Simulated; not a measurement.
# Formation energy and levels of the antisite Cd_S in CdS (P6_3mc)

Charge states of Cd_S in CdS (P6_3mc), set against the band edges. Model: a cell of 72 host atoms with 1 S taken out and 1 Cd put in.

Method: place-levels on r2SCAN runs: charge-transition levels and formation energies with image-charge correction and potential alignment at the atomic sites; PAW set soft_1.

## 1. The structure

The cell holds 72 atoms: 37 Cd and 35 S. Cell: a = 12.492 Å, b = 12.492 Å, c = 13.535 Å, α = 90.0°, β = 90.0°, γ = 120.0°. It derives from CdS (space group P6_3mc). Nearest the centre at fractional (0.556, 0.444, 0.438): Cd35 at 0.00 Å, Cd30 at 2.54 Å, Cd62 at 2.54 Å, Cd38 at 2.54 Å, Cd33 at 2.55 Å, S32 at 4.15 Å, S28 at 4.15 Å, S64 at 4.15 Å.

Screening for the image-charge correction: ε∞ = (6.29, 6.29, 6.38), ε0 = (9.82, 9.82, 10.49), computed on the host (DFPT, PBEsol, on the r2SCAN cell), and a cell off the functional's own equilibrium shifts the ionic part.

The cell's shortest repeat is 12.5 Å.

## 2. The runs of each charge state

A transition level is the Fermi level at which two charge states cost the same, so each charge needs its own total energy, at its own relaxed structure.

Random displacements of about 0.05 Å break the site symmetry at the start, so that the relaxation can reach a distorted minimum if there is one. Forces are taken at one point at (¼, ¼, ¼). The cell holds 2 electrons more than the neutral one, with a uniform background that keeps it neutral on the whole.

The sampling was tested on the host first: at the k-points planned (1x1x1 shifted 0.25 0.25 0.25) its energy lies -0.011 eV an atom from the dense-mesh value, under the bound of 0.02 eV set for this test; that bounds the host's error, not the defect's.

One state's input; the others differ in charge, spin, start and seed, and in occupations where the table says so.

Input file qm2.relax/input.yaml:

```yaml
crystal:
  lattice:
    - [12.49167814, -9.0e-08, 0.0]
    - [-6.245839, 10.81811065, 0.0]
    - [0.0, 0.0, 13.53501593]
  atoms:
    - { symbol: Cd, position: [0.22222222, 0.11111111, 0.25005261] }
    - { symbol: Cd, position: [0.11111111, 0.22222222, 5.261e-05] }
    - { symbol: S, position: [0.22222222, 0.11111111, 0.43844739] }
[... 2 atom lines left out ...]
    - { symbol: Cd, position: [0.11111111, 0.22222222, 0.50005261] }
[... 4 atom lines left out ...]
    - { symbol: S, position: [0.22222222, 0.44444444, 0.43844739] }
[... 15 atom lines left out ...]
    - { symbol: S, position: [0.55555556, 0.11111111, 0.43844739] }
    - { symbol: S, position: [0.44444444, 0.22222222, 0.18844739] }
[... 1 atom line left out ...]
    - { symbol: Cd, position: [0.44444444, 0.22222222, 0.50005261] }
[... 1 atom line left out ...]
    - { symbol: S, position: [0.44444444, 0.22222222, 0.68844739] }
    - { symbol: Cd, position: [0.55555556, 0.44444444, 0.25005261] }
[... 1 atom line left out ...]
    - { symbol: Cd, position: [0.55555556, 0.44444444, 0.43844739] }
    - { symbol: S, position: [0.44444444, 0.55555556, 0.18844739] }
    - { symbol: Cd, position: [0.55555556, 0.44444444, 0.75005261] }
    - { symbol: Cd, position: [0.44444444, 0.55555556, 0.50005261] }
[... 1 atom line left out ...]
    - { symbol: S, position: [0.44444444, 0.55555556, 0.68844739] }
[... 2 atom lines left out ...]
    - { symbol: S, position: [0.55555556, 0.77777778, 0.43844739] }
[... 10 atom lines left out ...]
    - { symbol: Cd, position: [0.77777778, 0.22222222, 0.50005261] }
[... 4 atom lines left out ...]
    - { symbol: S, position: [0.88888889, 0.44444444, 0.43844739] }
    - { symbol: S, position: [0.77777778, 0.55555556, 0.18844739] }
[... 1 atom line left out ...]
    - { symbol: Cd, position: [0.77777778, 0.55555556, 0.50005261] }
[... 1 atom line left out ...]
    - { symbol: S, position: [0.77777778, 0.55555556, 0.68844739] }
[... 2 atom lines left out ...]
    - { symbol: S, position: [0.88888889, 0.77777778, 0.43844739] }
[... 4 atom lines left out ...]
    - { symbol: S, position: [0.77777778, 0.88888889, 0.68844739] }
  host:
    repeats: [3, 3, 2]
    atoms:
      - { symbol: Cd, position: [0.66666667, 0.33333333, 0.50010522] }
      - { symbol: Cd, position: [0.33333333, 0.66666667, 0.00010522] }
      - { symbol: S, position: [0.66666667, 0.33333333, 0.87689478] }
      - { symbol: S, position: [0.33333333, 0.66666667, 0.37689478] }
total_charge: -2
basis:
  ecutwfc: 500
  xc_grid: 2
hamiltonian:
  xc: r2scan
  pseudopotentials: { kind: paw, paw: { folder: soft_1 } }
kpoints:
  mp_grid: { grid: [1, 1, 1], shift: [0.25, 0.25, 0.25] }
scf:
  occupations: { method: fixed }
  max_iter: 80
output:
  forces: true
  charged_corrections:
    epsilon: [6.29, 6.29, 6.38]
    static_epsilon: [9.82, 9.82, 10.49]
    defect_position: [0.555556, 0.444444, 0.438447]
relax:
  f_tol: 0.02
  max_steps: 80
  random_displacement: { amplitude: 0.05, seed: 1498 }
checkpoint:
  write: "../qm2.relax.run"
  compress: false
  write_wavefunctions: true
  write_every: 100000
```

On the command line:

```bash
$ dft run input.yaml --threads 32 --pin off --max-ram 56524MiB --backend cuda --events-out ev --progress --plain --runs-dir out --max-vram 78GiB
```

Defect states can disperse in a cell of this size, so the energy is taken again at a 2×2×2 shifted mesh, on the relaxed structure.

The run of this state that the levels use, under r2SCAN:

Input file qm2.point/input.yaml:

```yaml
crystal:
  checkpoint: "../qm2.relax.run"
  host: checkpoint
total_charge: -2
basis:
  ecutwfc: 500
  xc_grid: 2
hamiltonian:
  xc: r2scan
  pseudopotentials: { kind: paw, paw: { folder: soft_1 } }
kpoints:
  mp_grid: { grid: [2, 2, 2], shift: [0.5, 0.5, 0.5] }
scf:
  occupations: { method: fermi_dirac, width: 0.01 }
  max_iter: 80
output:
  forces: true
  eigenvalues: true
  charged_corrections:
    epsilon: [6.29, 6.29, 6.38]
    static_epsilon: [9.82, 9.82, 10.49]
    defect_position: [0.555556, 0.444444, 0.438447]
  eigenstates: { localisation: true }
  populations: true
  band_densities: [{ bands: [v1, v1] }, { bands: [c1, c1] }]
  write_density: true
  write_potential: true
  volumetric_format: npy
  elf: true
checkpoint:
  read: "../qm2.relax.run"
  write: "../qm2.point.run"
  compress: false
  write_wavefunctions: false
  write_every: 100000
```

Relaxations under r2SCAN at one point at (¼, ¼, ¼); times on 1 × NVIDIA GB200 with 32 threads of Arm Neoverse V2, shared host:

| charge | moment (μB) | occupations | outcome | steps | largest displacement against the far atoms (Å) | time |
| --- | --- | --- | --- | --- | --- | --- |
| −2 | 0 | fixed | converged | 14 | 1.10 | 17 s |
| −1 | 1 | fixed | converged | 19 | 0.81 | 46 s |
| 0 | 0 | fixed | converged | 13 | 0.82 | 17 s |
| +1 | 1 | fixed | converged | 8 | 0.63 | 19 s |
| +2 | 0 | fixed | converged | 7 | 0.76 | 12 s |

Single points under r2SCAN at a 2×2×2 shifted mesh; times on 1 × NVIDIA GB200 with 32 threads of Arm Neoverse V2, shared host:

| charge | moment (μB) | occupations | outcome | time |
| --- | --- | --- | --- | --- |
| −2 | 0 | fermi-dirac | converged | 8.5 s |
| −1 | 1 | fermi-dirac | converged | 17 s |
| 0 | 0 | fermi-dirac | converged | 8.4 s |
| +1 | 1 | fermi-dirac | converged | 21 s |
| +2 | 0 | fermi-dirac | converged | 7.2 s |

Distances (Å) from Cd35 to the nearest atoms after relaxation with r2SCAN:

| charge | moment (μB) | 1. | 2. | 3. | 4. | 5. | 6. |
| --- | --- | --- | --- | --- | --- | --- | --- |
| −2 | 0 | Cd 2.64 | Cd 2.72 | Cd 2.73 | Cd 3.00 | S 3.25 | S 3.27 |
| −1 | 1 | Cd 2.65 | Cd 2.66 | Cd 2.77 | Cd 2.78 | S 3.84 | S 3.92 |
| 0 | 0 | Cd 2.70 | Cd 2.77 | Cd 2.77 | Cd 2.79 | S 3.85 | S 3.91 |
| +1 | 1 | Cd 2.78 | Cd 2.78 | Cd 3.01 | Cd 3.09 | S 4.04 | S 4.13 |
| +2 | 0 | Cd 3.07 | Cd 3.11 | Cd 3.12 | Cd 3.12 | S 4.04 | S 4.04 |

## 3. Levels against the band edges, r2SCAN

A charged cell interacts with its images and the background, and its potential has another zero than the host's. place-levels removes the first by a point-charge model, screened by the static dielectric constant since the ions have relaxed around the charge, and the second by comparing potentials at atoms far from the defect.

The host is a run of the defect-free crystal in the same cutoffs, grids and k-points, so that basis and sampling errors cancel in part in the differences. The host is run in a cell of 4 atoms on a matching mesh. Its band edges are searched through the zone by a band path, so the gap is smaller than, or equal to, that on the mesh. Chemical potentials are energies per atom of S (S12 rings, Pnnm, not the stable S8 form) and Cd (hcp), run with the same functional and cutoff.

Input file levels.point.yaml:

```yaml
host:
  run: host.point.run
states: [qm2.point.run, qm1_M1.point.run, q0.point.run, qp1_M1.point.run, qp2.point.run]
geometry_from:
  qm2.point.run: qm2.relax.run
  qm1_M1.point.run: qm1_M1.relax.run
  q0.point.run: q0.relax.run
  qp1_M1.point.run: qp1_M1.relax.run
  qp2.point.run: qp2.relax.run
  host.point.run: host.relax.run
chemical_potentials:
  S:
    energy: -905.804739
    dataset: "<sha256 of the dataset>"
  Cd:
    energy: -8268.253598
    dataset: "<sha256 of the dataset>"
epsilon: [6.29, 6.29, 6.38]
static_epsilon: [9.82, 9.82, 10.49]
vertical:
  - { from: qm2.point.run, to: qm2.point_neutral.run }
  - { from: qm1_M1.point.run, to: qm1_M1.point_neutral.run }
  - { from: qp1_M1.point.run, to: qp1_M1.point_neutral.run }
  - { from: qp2.point.run, to: qp2.point_neutral.run }
```

On the command line:

```bash
$ dft place-levels levels.point.yaml -- --threads 32 --pin off --max-ram 56524MiB --backend cuda --max-vram 78GiB
```

Numbers of over 12 decimals in the logs are rounded to 6 here.

The log of the run:

```text
[... repeated set-up lines and file paths are left out, and long positions are rounded to six places ...]
(+2/+1) 1.506 eV above the valence edge, 0.122 eV under the conduction edge; not on the lower envelope
(+1/0) 1.477 eV above the valence edge, 0.151 eV under the conduction edge; not on the lower envelope
(0/-1) 1.908 eV above the valence edge (+2.294 eV without the band-filling correction), in the conduction band
(-1/-2) 2.011 eV above the valence edge (+2.651 eV without the band-filling correction), in the conduction band
(+2/0) 1.491 eV above the valence edge, 0.136 eV under the conduction edge: charges between them are lowest nowhere
formation energy of charge +2: +1.339 eV with the Fermi level at the valence edge
formation energy of charge +1: +2.845 eV with the Fermi level at the valence edge
formation energy of charge 0: +4.322 eV with the Fermi level at the valence edge
formation energy of charge -1: +6.231 eV with the Fermi level at the valence edge
formation energy of charge -2: +8.241 eV with the Fermi level at the valence edge
vertical -2 to 0: no energy, since no alignment is typed
  the change from vertical[0].from (qm2.point.run) to vertical[0].to (qm2.point_neutral.run): by its potential at epsilon [6.29, 6.29, 6.38] it stands at 0.560 0.445 0.464, with an rms radius of about 3.0 Å (2.0 2.0 1.0 Å across the planes of the cell's [...]
vertical -1 to 0: no energy, since no alignment is typed
  the change from vertical[1].from (qm1_M1.point.run) to vertical[1].to (qm1_M1.point_neutral.run): by its potential at epsilon [6.29, 6.29, 6.38] it stands at 0.514 0.391 0.402, with an rms radius of about 2.6 Å (0.9 1.7 1.8 Å across the planes of the cell's [...]
vertical +1 to 0: no energy, since no alignment is typed
  the change from vertical[2].from (qp1_M1.point.run) to vertical[2].to (qp1_M1.point_neutral.run): by its potential at epsilon [6.29, 6.29, 6.38] it stands at 0.518 0.480 0.411, with an rms radius of about 5.8 Å (2.9 3.0 4.1 Å across the planes of the cell's [...]
vertical +2 to 0: no energy, since no alignment is typed
  the change from vertical[3].from (qp2.point.run) to vertical[3].to (qp2.point_neutral.run): by its potential at epsilon [6.29, 6.29, 6.38] it stands at 0.545 0.454 0.456, with an rms radius of about 5.1 Å (3.0 3.0 2.8 Å across the planes of the cell's [...]
  edges by r2scan, gap 1.628 eV; the host is sampled to repeats of 24.98 Å
  the defect's cells are sampled to repeats of 24.98 Å, like sampling
  charge +2: -337698.0575 eV with its correction of +0.820 eV, at epsilon [9.82, 9.82, 10.49], aligned at sites: +0.0761 eV, mean over 33 atomic sites at or beyond 6.25 Å from the defect at [0.5556, 0.4444, 0.4384], with +0.003869 for the charge's moments and [...]
  charge +1: -337690.2414 eV with its correction of +0.254 eV, at epsilon [9.82, 9.82, 10.49], aligned at sites: +0.0872 eV, mean over 33 atomic sites at or beyond 6.25 Å from the defect at [0.5556, 0.4444, 0.4384], with +0.008054 for the charge's moments and [...]
  charge 0: +0.000 eV for its dipole among its images, +0.002 omitted
[...]
of states[0] (qm2.point.run): it parts from the run at its places by a charge that spreads by about 2 Å along one vector (1.9 Å or more is wide), by its potential at epsilon [6.29, 6.29, 6.38], taken for that of held ions (one typed too small widens it), [...]
  of vertical[0].from (qm2.point.run): its displacements don't fall off away from the defect: farther atoms stand 0.07 Å off the host's places. [...]
  vertical[0].to (qm2.point_neutral.run): levels filled in part (TS 0.012 eV): its energy is of no whole electron's
  of vertical[0].to (qm2.point_neutral.run): its displacements don't fall off away from the defect: farther atoms stand 0.07 Å off the host's places. [...]
  of ve
```

The job ended after 0.56 s (32 threads of Arm Neoverse V2, shared host).

Under r2SCAN the gap is 1.63 eV, (+2/+1) 1.51, (+1/0) 1.48, (0/−1) 1.91 (outside the gap) (with band filling), (−1/−2) 2.01 (outside the gap) (with band filling) eV; the steps are inverted, so the lowest state changes at (+2/0) 1.49 eV.

Levels between the charges placed, in eV above the valence top:

|  | gap (eV) | (+2/+1) | (+1/0) | (0/−1) | (−1/−2) |
| --- | --- | --- | --- | --- | --- |
| r2SCAN | 1.63 | 1.51 | 1.48 | 1.91 | 2.01 |

Corrections by state:

| charge | moment (μB) | image terms and alignment (eV) | band filling (eV) | ε used | over the lowest of its charge, as the program ranks them, band filling apart (eV) |
| --- | --- | --- | --- | --- | --- |
| +2 | 0.0 | 0.820 | - | principal values (9.82, 9.82, 10.49) | 0.000 |
| +1 | 1.0 | 0.254 | - | principal values (9.82, 9.82, 10.49) | 0.000 |
| 0 | 0.0 | 0.000 | - | - | 0.000 |
| −1 | 1.0 | 0.047 | -0.386 | principal values (9.82, 9.82, 10.49) | 0.000 |
| −2 | 0.0 | 0.389 | -1.025 | principal values (9.82, 9.82, 10.49) | 0.000 |

The charged structures listed were also run neutral, and place-levels reads from each pair, by the potential or the spins, how wide the charge is by which they differ; that can be the carrier of either run.

| charge | rms radius (Å) | spread where it is widest against the cell (Å) | wide from (Å) | reading |
| --- | --- | --- | --- | --- |
| +2 | 5.1 | 2.96 | 1.87 | wide |
| +1 | 5.8 | 4.08 | 2.34 | wide |
| −1 | 2.6 | 1.66 | 1.87 | narrow |
| −2 | 3.0 | 2.02 | 1.87 | wide |

The neutral runs of these pairs need not share the spin of the lowest neutral state, and very wide values only mean spread over the cell.

From the program's caveats on the states, each cut to its opening words:

- charge +2: it parts from the run at its places by a charge that spreads by about 3 Å along one vector (1.9 Å or more is wide), by its potential at epsilon [6.29, 6.29, [...]
- charge +2: its displacements don't fall off away from the defect: farther atoms stand 0.027 Å off the host's places
- charge +1 (1 μB): it parts from the run at its places by a charge that spreads by about 4.1 Å along one vector (2.3 Å or more is wide), by its potential at epsilon [6.29, 6.29, [...]
- charge +1 (1 μB), −1 (1 μB): flagged: stability check not made
- charge 0: its displacements don't fall off away from the defect: farther atoms stand 0.083 Å off the host's places
- charge −1 (1 μB): a band-filling correction moves a carrier to the host's band edge, which changes its energy by -0.386 eV
- charge −1 (1 μB): its displacements don't fall off away from the defect: farther atoms stand 0.061 Å off the host's places
- charge −2: it parts from the run at its places by a charge that spreads by about 2 Å along one vector (1.9 Å or more is wide), by its potential at epsilon [6.29, 6.29, [...]
- charge −2: a band-filling correction moves a carrier to the host's band edge, which changes its energy by -1.025 eV
- charge −2: its displacements don't fall off away from the defect: farther atoms stand 0.07 Å off the host's places

The host's formation energy from the elements is -0.809 eV per atom; it sets how far the chemical potentials can move.

Limit set by the element alone; other compounds of these elements are not counted. Chemical potentials from the elements' reference states: Cd 0.00 eV, S -1.62 eV. Formation energy by charge state (Cd-rich; gap 1.63 eV):

| charge | at valence top (eV) | at conduction bottom (eV) | correction included (eV) |
| --- | --- | --- | --- |
| +2 | -0.28 | 2.98 | 0.82 |
| +1 | 1.23 | 2.86 | 0.25 |
| 0 | 2.70 | 2.70 | 0.00 |
| −1 | 4.61 | 2.99 | -0.34 |
| −2 | 6.62 | 3.37 | -0.64 |

```
Fermi level (eV)  lowest formation energy (eV)
            0.00                         -0.28
            0.15                          0.02
            0.30                          0.31
            0.44                          0.61
            0.59                          0.90
            0.74                          1.20
            0.89                          1.50
            1.04                          1.79
            1.18                          2.09
            1.33                          2.39
            1.48                          2.68
            1.63                          2.70
```

Limit set by the element alone; other compounds of these elements are not counted. Chemical potentials from the elements' reference states: S 0.00 eV, Cd -1.62 eV. Formation energies (S-rich), with the Fermi level at the valence top and at the conduction bottom (gap 1.63 eV):

| charge | at valence top (eV) | at conduction bottom (eV) | correction included (eV) |
| --- | --- | --- | --- |
| +2 | 2.96 | 6.21 | 0.82 |
| +1 | 4.46 | 6.09 | 0.25 |
| 0 | 5.94 | 5.94 | 0.00 |
| −1 | 7.85 | 6.22 | -0.34 |
| −2 | 9.86 | 6.60 | -0.64 |

(Fermi level (eV), lowest formation energy (eV)): (0.00, 2.96), (0.15, 3.25), (0.30, 3.55), (0.44, 3.84), (0.59, 4.14), (0.74, 4.44), (0.89, 4.73), (1.04, 5.03), (1.18, 5.33), (1.33, 5.62), (1.48, 5.92), (1.63, 5.94)

[end of part 1 of 2]

[Logs are printed without paths, hosts, clocks, repeated set-up lines and the standing remarks that a program may print on its own settings, such as how far it seeks lower states.]

[Hosts, paths, dates, database ids (printed as entryN), source tags and the programs' standing remarks are cut or masked in the printed files.]

[Where a table of states has a column of steps, it counts the stored structures, which are thinned; the runs took as many ionic steps or more.]

[A defect's name tells the site on which it was built; relaxed atoms can leave that site.]

[For some hosts the program warned that the k-mesh of the response run may be too coarse for force constants and the static dielectric constant; such warnings are not shown here.]
